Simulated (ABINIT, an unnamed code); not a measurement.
**KBr (Fm-3m): the gap against temperature**

Aim: how phonons shift the band gap of KBr (Fm-3m), at zero temperature and above.

Calculated with ABINIT 10.8.3; DFT LDA, scalar-relativistic, plane waves, PseudoDojo norm-conserving pseudopotentials.

Report form: the programs' logs are mostly left out.

### Step 1. Starting point

Symmetry: Fm-3m, No. 225, cubic system. The conventional cell has a = 6.371 Å, b = 6.371 Å, c = 6.371 Å, α = 90.00°, β = 90.00°, γ = 90.00°. Nearest to K lie 6 Br at 3.19 Å. Nearest to Br lie 6 K at 3.19 Å. Farther neighbours and most contacts between anions are not listed.

### Step 2. Relaxing the cell and atoms

The harmonic expansion needs vanishing forces, and a free crystal bears no stress, so cell and atoms are brought to rest. Stress is more sensitive to the basis than forces are: the last 3 Ha under the cutoff are smoothed with ecutsm, and the cutoff is raised above that of the later runs.

The starting cell comes from a relaxation made beforehand in the unnamed code (LDA, PseudoDojo NC).

File relax.abi:

```
# relaxation
ionmov 2
optcell 2
dilatmx 1.08
ntime 40
tolmxf 1.0d-05
tolvrs 1.0d-14
prtwf 0
prtden 0
chksymtnons 0

# basis, mesh and filling
ecut 40.0
ecutsm 3.0
ngkpt 6 6 6
nshiftk 1
shiftk 0.0 0.0 0.0
istwfk *1
occopt 1
nband 8
nstep 100
diemac 9.0
prtebands 0
prtgsr 0
useylm 1

# cell and atoms
acell 3*1.0 Angstrom
rprim 
    -3.18530164 0.0 3.18530164
    0.0 3.18530164 3.18530164
    -3.18530164 3.18530164 0.0
ntypat 2
znucl 19 35
natom 2
typat 1 2
xred 
    0.0 0.0 0.0
    0.5 0.5 0.5
pp_dirpath "./pseudo"
pseudos "K.upf, Br.upf"
```

Run with:

```console
OMP_NUM_THREADS=1 mpirun -n 4 abinit relax.abi > relax.log
```

It took 21 s on 4 MPI ranks of Arm Neoverse V2, shared host.

Little changed from the start: no atom moved by 0.005 Å and no cell edge by 0.1 %.

This step gave:

```
volume per atom : 32.31 Å³
pressure        : 2.28e-6 GPa
```

### Step 3. Self-consistent run for the response

First-order wavefunctions inherit every error of the ground state, hence the very tight tolvrs.

File gs.abi:

```
# ground state
tolvrs 1.0d-16
prtden 1
prtwf 1
prtpot 1

# basis, mesh and filling
ecut 32.0
ngkpt 6 6 6
nshiftk 1
shiftk 0.0 0.0 0.0
istwfk *1
occopt 1
nband 8
nstep 100
diemac 9.0
prtebands 0
prtgsr 0
useylm 1

# cell and atoms
acell 3*1.0 Angstrom
rprim 
    -3.185056728 0.0 3.185056728
    0.0 3.185056728 3.185056728
    -3.185056728 3.185056728 0.0
ntypat 2
znucl 19 35
natom 2
typat 1 2
xred 
    0.0 0.0 0.0
    0.5 0.5 0.5
pp_dirpath "./pseudo"
pseudos "K.upf, Br.upf"
```

Run with:

```console
OMP_NUM_THREADS=1 mpirun -n 4 abinit gs.abi > gs.log
```

Run time: 7.1 s. Hardware: 4 MPI ranks; 28 s of CPU time.

This step gave:

| Item | Value |
| --- | --- |
| pressure | -0.06229 GPa |

The cell stands at -0.062 GPa, close enough for phonons.

### Step 4. Empty bands

Empty bands on the ground state's density check that the gap assumed so far is there in this cell.

File gap.abi:

```
# empty bands on the ground state's density
iscf -2
getden_filepath "gso_DEN"
tolwfr 1.0d-12
nbdbuf 2
prtwf 0

# basis, mesh and filling
ecut 32.0
ngkpt 6 6 6
nshiftk 1
shiftk 0.0 0.0 0.0
istwfk *1
occopt 1
nband 12
nstep 100
diemac 9.0
prtebands 0
prtgsr 0
useylm 1

# cell and atoms
acell 3*1.0 Angstrom
rprim 
    -3.185056728 0.0 3.185056728
    0.0 3.185056728 3.185056728
    -3.185056728 3.185056728 0.0
ntypat 2
znucl 19 35
natom 2
typat 1 2
xred 
    0.0 0.0 0.0
    0.5 0.5 0.5
pp_dirpath "./pseudo"
pseudos "K.upf, Br.upf"
```

Run with:

```console
OMP_NUM_THREADS=1 mpirun -n 4 abinit gap.abi > gap.log
```

It took 6.5 s on 4 MPI ranks.

Numbers from this step:

| Property | Result |
| --- | --- |
| gap on the k-mesh | 4.324 eV |

In this cell the gap on the mesh is 4.3 eV, direct, so fixed occupations hold.

### Step 5. Zone-centre response

The derivative of the wavefunctions by k comes first, since the response to a field is built on it; then the field and the displacements that symmetry doesn't supply are solved at q = 0.

It reads the wavefunctions written in step 3.

File dfpt_gamma.abi:

```
ndtset 2

# common to the responses
getwfk_filepath "gso_WFK"
kptopt 2
nqpt 1
qpt 0.0 0.0 0.0
asr 0
chneut 0

# d/dk
rfelfd1 2
rfdir1 1 1 1
iscf1 -3
tolwfr1 1.0d-20

# displacements, field
rfphon2 1
rfatpol2 1 2
rfdir2 1 1 1
rfelfd2 3
getddk2 1
tolvrs2 1.0d-10
prtwf2 0
prtpot2 1

# basis, mesh and filling
ecut 32.0
ngkpt 6 6 6
nshiftk 1
shiftk 0.0 0.0 0.0
istwfk *1
occopt 1
nband 8
nstep 100
diemac 9.0
prtebands 0
prtgsr 0
useylm 1

# cell and atoms
acell 3*1.0 Angstrom
rprim 
    -3.185056728 0.0 3.185056728
    0.0 3.185056728 3.185056728
    -3.185056728 3.185056728 0.0
ntypat 2
znucl 19 35
natom 2
typat 1 2
xred 
    0.0 0.0 0.0
    0.5 0.5 0.5
pp_dirpath "./pseudo"
pseudos "K.upf, Br.upf"
```

Run with:

```console
OMP_NUM_THREADS=1 mpirun -n 4 abinit dfpt_gamma.abi > dfpt_gamma.log
```

It took 2.6 min on 4 MPI ranks; 10 min of CPU time.

Read from the output:

* miss of the charge sum rule: 7.83e-4 e
* largest acoustic frequency at the zone centre before the sum rule: 0.36 cm⁻¹
* highest optical zone-centre mode (no LO-TO term): 130.0 cm⁻¹
* lowest optical zone-centre mode: 130.0 cm⁻¹
* mean high-frequency dielectric constant: 2.761
* largest Born charge in size (third of the trace): 1.103 e

Born charge (rows field, columns displacement), before the sum rule (e), principal values of the symmetric part by kind of site:

```csv
atom,atoms with these values,low,middle,high,mean
K1,1,1.10,1.10,1.10,1.10
Br2,1,-1.10,-1.10,-1.10,-1.10
```

In full for K1:

```
1.10 0.00 0.00
0.00 1.10 0.00
0.00 0.00 1.10
```

High-frequency dielectric tensor:

```
2.76 0.00 0.00
0.00 2.76 0.00
0.00 0.00 2.76
```

The acoustic modes at Γ come out as far as 0.4 cm⁻¹ from zero, where they should vanish, a small numerical error; the Born charges miss their sum rule by 7.8e-4 e, which is good.

### Step 6. Linear response on the mesh

Linear response treats each wavevector of the 2×2×2 mesh in the unit cell; the first-order potentials are kept for the electron-phonon matrix elements.

File dfpt_q.abi:

```
ndtset 2

# wavevectors
qpt1 0.5 0.0 0.0
qpt2 0.5 0.5 0.0

# displacements
getwfk_filepath "gso_WFK"
getwfq_filepath "gso_WFK"
kptopt 3
nqpt 1
rfphon 1
rfatpol 1 2
rfdir 1 1 1
tolvrs 1.0d-10
prtwf 0
prtpot 1

# basis, mesh and filling
ecut 32.0
ngkpt 6 6 6
nshiftk 1
shiftk 0.0 0.0 0.0
istwfk *1
occopt 1
nband 8
nstep 100
diemac 9.0
prtebands 0
prtgsr 0
useylm 1

# cell and atoms
acell 3*1.0 Angstrom
rprim 
    -3.185056728 0.0 3.185056728
    0.0 3.185056728 3.185056728
    -3.185056728 3.185056728 0.0
ntypat 2
znucl 19 35
natom 2
typat 1 2
xred 
    0.0 0.0 0.0
    0.5 0.5 0.5
pp_dirpath "./pseudo"
pseudos "K.upf, Br.upf"
```

Run with:

```console
OMP_NUM_THREADS=1 mpirun -n 4 abinit dfpt_q.abi > dfpt_q.log
```

Wall time 5 min (4 MPI ranks); 20 min of CPU time.

This step gave:

| Item | Value |
| --- | --- |
| lowest mode on the q mesh (acoustic ones at the zone centre apart) | 39.45 cm⁻¹ |

Frequencies (cm⁻¹) before the sum rule at the irreducible wavevectors but Γ, which is solved apart; negative means imaginary. Frequencies by wavevector:

```csv
q (fractions),star,mode 1,mode 2,mode 3,mode 4,mode 5,mode 6
0.5 0 0,4,79.34,79.34,97.29,110.4,110.4,154.7
0.5 0.5 0,3,39.45,39.45,69.86,134.7,134.7,141.7
```

### Step 7. Dispersion

anaddb transforms the dynamical matrices to force constants, with the dipole-dipole part treated apart, and back along the path; points of the mesh come back as solved, but for the sum rule and, in polar crystals, the LO-TO term at Γ; the rest is interpolation.

File anaddb.abi:

```
ddb_filepath "all_DDB"
output_file "anaddb.abo"
outdata_prefix "anaddb"
ifcflag 1
ngqpt 2 2 2
nqshft 1
q1shft 0.0 0.0 0.0
asr 1
chneut 1
dipdip 1
dipquad 0
quadquad 0
enunit 0
eivec 0
nph1l 62
qph1l 
    0.0 5.0d-06 5.0d-06 1.0
    0.0 0.05 0.05 1.0
    0.0 0.1 0.1 1.0
    0.0 0.15 0.15 1.0
    0.0 0.2 0.2 1.0
    0.0 0.25 0.25 1.0
    0.0 0.3 0.3 1.0
    0.0 0.35 0.35 1.0
    0.0 0.4 0.4 1.0
    0.0 0.45 0.45 1.0
    0.0 0.5 0.5 1.0
    0.0 0.5125 0.4875 1.0
    0.0 0.525 0.475 1.0
    0.0 0.5375 0.4625 1.0
    0.0 0.55 0.45 1.0
    0.0 0.5625 0.4375 1.0
    0.0 0.575 0.425 1.0
    0.0 0.5875 0.4125 1.0
    0.0 0.6 0.4 1.0
    0.0 0.6125 0.3875 1.0
    0.0 0.625 0.375 1.0
    -0.375 0.375 0.0 1.0
    -0.3375 0.3375 0.0 1.0
    -0.3 0.3 0.0 1.0
    -0.2625 0.2625 0.0 1.0
    -0.225 0.225 0.0 1.0
    -0.1875 0.1875 0.0 1.0
    -0.15 0.15 0.0 1.0
    -0.1125 0.1125 0.0 1.0
    -0.075 0.075 0.0 1.0
    -0.0375 0.0375 0.0 1.0
    0.0 5.0d-06 0.0 1.0
    0.0 0.05 0.0 1.0
    0.0 0.1 0.0 1.0
    0.0 0.15 0.0 1.0
    0.0 0.2 0.0 1.0
    0.0 0.25 0.0 1.0
    0.0 0.3 0.0 1.0
    0.0 0.35 0.0 1.0
    0.0 0.4 0.0 1.0
    0.0 0.45 0.0 1.0
    0.0 0.5 0.0 1.0
    -0.025 0.5 0.025 1.0
    -0.05 0.5 0.05 1.0
    -0.075 0.5 0.075 1.0
    -0.1 0.5 0.1 1.0
    -0.125 0.5 0.125 1.0
    -0.15 0.5 0.15 1.0
    -0.175 0.5 0.175 1.0
    -0.2 0.5 0.2 1.0
    -0.225 0.5 0.225 1.0
    -0.25 0.5 0.25 1.0
    -0.225 0.5 0.275 1.0
    -0.2 0.5 0.3 1.0
    -0.175 0.5 0.325 1.0
    -0.15 0.5 0.35 1.0
    -0.125 0.5 0.375 1.0
    -0.1 0.5 0.4 1.0
    -0.075 0.5 0.425 1.0
    -0.05 0.5 0.45 1.0
    -0.025 0.5 0.475 1.0
    0.0 0.5 0.5 1.0
```

File mrgddb.in:

```
all_DDB
merged
3
dfpt_gammao_DS2_DDB
dfpt_qo_DS1_DDB
dfpt_qo_DS2_DDB
```

Run with:

```console
mrgddb < mrgddb.in > mrgddb.log
OMP_NUM_THREADS=1 anaddb anaddb.abi > anaddb.log
```

Elapsed: 0.66 s, on 1 thread.

This step gave:

- lowest frequency on the path: 0 cm⁻¹

Anaddb, dipole-dipole term. Phonon branches along the path, in cm⁻¹:

```csv
point,branch 1,branch 2,branch 3,branch 4,branch 5,branch 6
Γ,0,0,0,130,130,172
halfway,32,32,88,134,134,143
X,40,40,70,135,135,142
halfway,45,51,68,132,135,142
U,57,63,72,126,136,141
jump to K,57,63,72,126,136,141
halfway,38,69,79,112,136,155
Γ,0,0,0,130,130,172
halfway,51,51,65,123,123,165
L,79,79,97,110,110,155
halfway,68,68,87,117,128,146
W,57,57,82,120,140,140
halfway,46,61,66,129,136,141
X,40,40,70,135,135,142
```

All branches are real along the path.

### Step 8. Density of states

Sums over the zone need many more wavevectors than were solved, so the interpolation is sampled on a dense mesh.

File anaddb.abi:

```
ddb_filepath "all_DDB"
output_file "anaddb.abo"
outdata_prefix "anaddb"
ifcflag 1
ngqpt 2 2 2
nqshft 1
q1shft 0.0 0.0 0.0
asr 1
chneut 1
dipdip 1
dipquad 0
quadquad 0
prtdos 2
ng2qpt 12 12 12
dosdeltae 4.5563e-06
ntemper 11
temperinc 100.0
tempermin 0.0
```

Run with:

```console
OMP_NUM_THREADS=1 anaddb anaddb.abi > anaddb.log
```

Wall time 1.1 s (1 thread).

Read from the output:

- share of modes beyond 3i cm⁻¹ on the dense interpolated mesh: 0
- zero-point energy per atom: 18.42 meV
- heat capacity at 300 K: 24.42 J/(mol atoms K)
- vibrational entropy at 300 K: 45.92 J/(mol atoms K)

The phonon density of states has structure finer than the step of the table below, so its rows give means over 5 cm⁻¹, whole bins alone (the curve runs from -30 to 185 cm⁻¹). Peaks (cm⁻¹: height): 75.0: 0.0735, 88.0: 0.0847, 135.0: 0.144, 141.0: 0.184.

Tetrahedra. Phonon density of states against wavenumber; means over each step:

```csv
wavenumber (cm⁻¹),phonon density of states (1/cm⁻¹/cell)
0,2.5e-6
5,6.3e-5
10,2.3e-4
15,0.00124
20,0.00280
25,0.00489
30,0.00898
35,0.0148
40,0.0289
45,0.0416
50,0.0464
55,0.0558
60,0.0525
65,0.0582
70,0.0634
75,0.0673
80,0.0440
85,0.0607
90,0.0454
95,0.00276
100,1.0e-6
105,5.0e-7
110,0.0176
115,0.0560
120,0.0709
125,0.0642
130,0.0842
135,0.101
140,0.0702
145,0.0502
150,0.0361
155,0.0259
160,0.0139
165,0.00832
170,0.00239
175,0
```

Harmonic thermodynamic functions per atom, summed over the density of states scaled to three modes an atom; melting is ignored. Thermodynamic functions:

```csv
T (K),F_vib (meV/atom),S (J/mol-atom/K),C_V (J/mol-atom/K)
0,18.42,0,0
50,16.98,8.311,13.54
100,9.37,20.48,20.82
200,-20.72,36.13,23.79
300,-63.56,45.92,24.42
400,-115,52.98,24.64
500,-172.8,58.49,24.75
600,-235.9,63.01,24.81
700,-303.2,66.83,24.84
800,-374.2,70.15,24.87
900,-448.5,73.08,24.88
1000,-525.6,75.71,24.89
```

At 300 K the heat capacity has reached 98 % of the Dulong-Petit value.

### Step 9. Modes with the sum rule

anaddb reads the merged derivatives, imposes the acoustic sum rule and charge neutrality, and adds the LO-TO term along chosen directions.

File anaddb.abi:

```
ddb_filepath "gamma_DDB"
output_file "anaddb.abo"
outdata_prefix "anaddb"
asr 1
chneut 1
enunit 2
eivec 1
nph1l 1
qph1l 0.0 0.0 0.0 1.0
dieflag 1
nph2l 3
qph2l 
    1.0 0.0 0.0 0.0
    0.0 0.0 1.0 0.0
    1.0 1.0 1.0 0.0
```

File mrgddb.in:

```
gamma_DDB
merged
2
dfpt_gammao_DS2_DDB
gso_DDB
```

Run with:

```console
mrgddb < mrgddb.in > mrgddb.log
OMP_NUM_THREADS=1 anaddb anaddb.abi > anaddb.log
```

Run time: 0.51 s. Hardware: 1 thread.

Read from the output:

| Quantity | Value |
| --- | --- |
| mean static dielectric constant | 4.846 |
| highest mode moved by the LO-TO term | 172.2 cm⁻¹ |

No LO-TO term; unit eigenvectors of the mass-weighted matrix, from anaddb's displacements. Modes at Γ, with each element's share of the kinetic energy:

```csv
mode,frequency (cm⁻¹),symmetry,K %,Br %
1,0.0,acoustic,33,67
2,0.0,acoustic,33,67
3,0.0,acoustic,33,67
4,130.0,T1u,67,33
5,130.0,T1u,67,33
6,130.0,T1u,67,33
```

Displacements in mode 4 (130.0 cm⁻¹), the largest set to 1:
```
K1   0.00  0.00  1.00
Br2  0.00  0.00 -0.49
```

Trace of the oscillator strength, degenerate modes summed. Infrared lines, with heights relative to the strongest:

```csv
position (cm⁻¹),lines merged,"IR intensity, relative"
130,3,100
```

Static dielectric tensor (ions relaxed, fixed cell):

```
4.85 0.00 0.00
0.00 4.85 0.00
0.00 0.00 4.85
```

### Step 10. Levels on a dense mesh

The self-energy needs states at k+q for every q of the fine mesh, and a few empty bands; the higher ones come from a Sternheimer equation.

File nscf.abi:

```
# bands on a dense mesh
iscf -2
getden_filepath "gso_DEN"
tolwfr 1.0d-16
nbdbuf 2
prtwf 1

# basis, mesh and filling
ecut 32.0
ngkpt 12 12 12
nshiftk 1
shiftk 0.0 0.0 0.0
istwfk *1
occopt 1
nband 16
nstep 100
diemac 9.0
prtebands 0
prtgsr 0
useylm 1

# cell and atoms
acell 3*1.0 Angstrom
rprim 
    -3.185056728 0.0 3.185056728
    0.0 3.185056728 3.185056728
    -3.185056728 3.185056728 0.0
ntypat 2
znucl 19 35
natom 2
typat 1 2
xred 
    0.0 0.0 0.0
    0.5 0.5 0.5
pp_dirpath "./pseudo"
pseudos "K.upf, Br.upf"
```

Run with:

```console
OMP_NUM_THREADS=1 mpirun -n 4 abinit nscf.abi > nscf.log
```

It took 46 s on 4 MPI ranks.

### Step 11. Band edges against temperature

Fan and Debye-Waller terms are first summed on the solved q mesh alone.

File zpr.abi:

```
# electron-phonon self-energy
optdriver 7
eph_task 4
getwfk_filepath "nscfo_WFK"
getddb_filepath "all_DDB"
getdvdb_filepath "all_DVDB"
getpot_filepath "gso_POT"
eph_stern 1
ddb_ngqpt 2 2 2
eph_ngqpt_fine 2 2 2
eph_intmeth 1
zcut 0.1 eV
tmesh 0.0 100.0 7
gw_qprange 0
symsigma 1
eph_np_pqbks 1 4 1 1 1
dipquad 0
quadquad 0
prtphdos 0
ph_nqpath 0

# basis, mesh and filling
ecut 32.0
ngkpt 12 12 12
nshiftk 1
shiftk 0.0 0.0 0.0
istwfk *1
occopt 1
nband 14
nstep 100
diemac 9.0
prtebands 0
prtgsr 0
useylm 1

# cell and atoms
acell 3*1.0 Angstrom
rprim 
    -3.185056728 0.0 3.185056728
    0.0 3.185056728 3.185056728
    -3.185056728 3.185056728 0.0
ntypat 2
znucl 19 35
natom 2
typat 1 2
xred 
    0.0 0.0 0.0
    0.5 0.5 0.5
pp_dirpath "./pseudo"
pseudos "K.upf, Br.upf"
```

Run with:

```console
OMP_NUM_THREADS=1 mpirun -n 4 abinit zpr.abi > zpr.log
```

Wall time 3 s (4 MPI ranks); 12 s of CPU time.

The program raised no error, yet the settings are not those of a careful run.

### Step 12. Band edges against temperature

The sum is carried to a 6×6×6 mesh with interpolated potentials, at a broadening of 0.1 eV.

zpr.abi, as its differences from that of step 11:

```diff
@@ -9,3 +9,3 @@
 ddb_ngqpt 2 2 2
-eph_ngqpt_fine 2 2 2
+eph_ngqpt_fine 6 6 6
 eph_intmeth 1
```

Elapsed: 7.4 s, on 4 MPI ranks; 29 s of CPU time.

Numbers from this step:

```yaml
kohn_sham_gap_on_the_mesh: 4.325 eV
zero_point_shift_of_the_gap: -52 meV
shift_of_the_gap_at_300_k: -205 meV
```

At zero temperature. Terms at the band edges:

```csv
edge,k (fractions),Kohn-Sham level (eV),Fan (meV),Debye-Waller (meV),sum (meV),Z
valence top,0 0 0,0.461,-350,385,35,0.921
conduction bottom,0 0 0,4.786,-313,296,-17,0.987
```

At 0 K, on the mass shell, the valence top moves by +35 meV and the conduction bottom by -17 meV; Fan and Debye-Waller terms largely cancel.

### Step 13. Electron-phonon self-energy

The sum is carried to a 12×12×12 mesh with interpolated potentials, at a broadening of 0.1 eV.

zpr.abi, as its differences from that of step 12:

```diff
@@ -9,3 +9,3 @@
 ddb_ngqpt 2 2 2
-eph_ngqpt_fine 6 6 6
+eph_ngqpt_fine 12 12 12
 eph_intmeth 1
```

The job ended after 25 s (4 MPI ranks).

Read from the output:

* zero-point shift of the gap: -63 meV
* shift of the gap at 300 K: -233 meV

At zero temperature. Terms at the band edges:

```csv
edge,k (fractions),Kohn-Sham level (eV),Fan (meV),Debye-Waller (meV),sum (meV),Z
valence top,0 0 0,0.461,-349,390,41,0.965
conduction bottom,0 0 0,4.786,-322,300,-22,0.972
```

At 0 K, on the mass shell, the valence top moves by +41 meV and the conduction bottom by -22 meV; Fan and Debye-Waller terms largely cancel.

[end of part 1 of 2]

[Host names and launcher messages were left out of these logs when they were recorded.]

[Logs are printed without paths, hosts, clocks, repeated set-up lines and the standing remarks that a program may print on its own settings, such as how far it seeks lower states.]

[Hosts, paths, dates, database ids (printed as entryN), source tags and the programs' standing remarks are cut or masked in the printed files.]
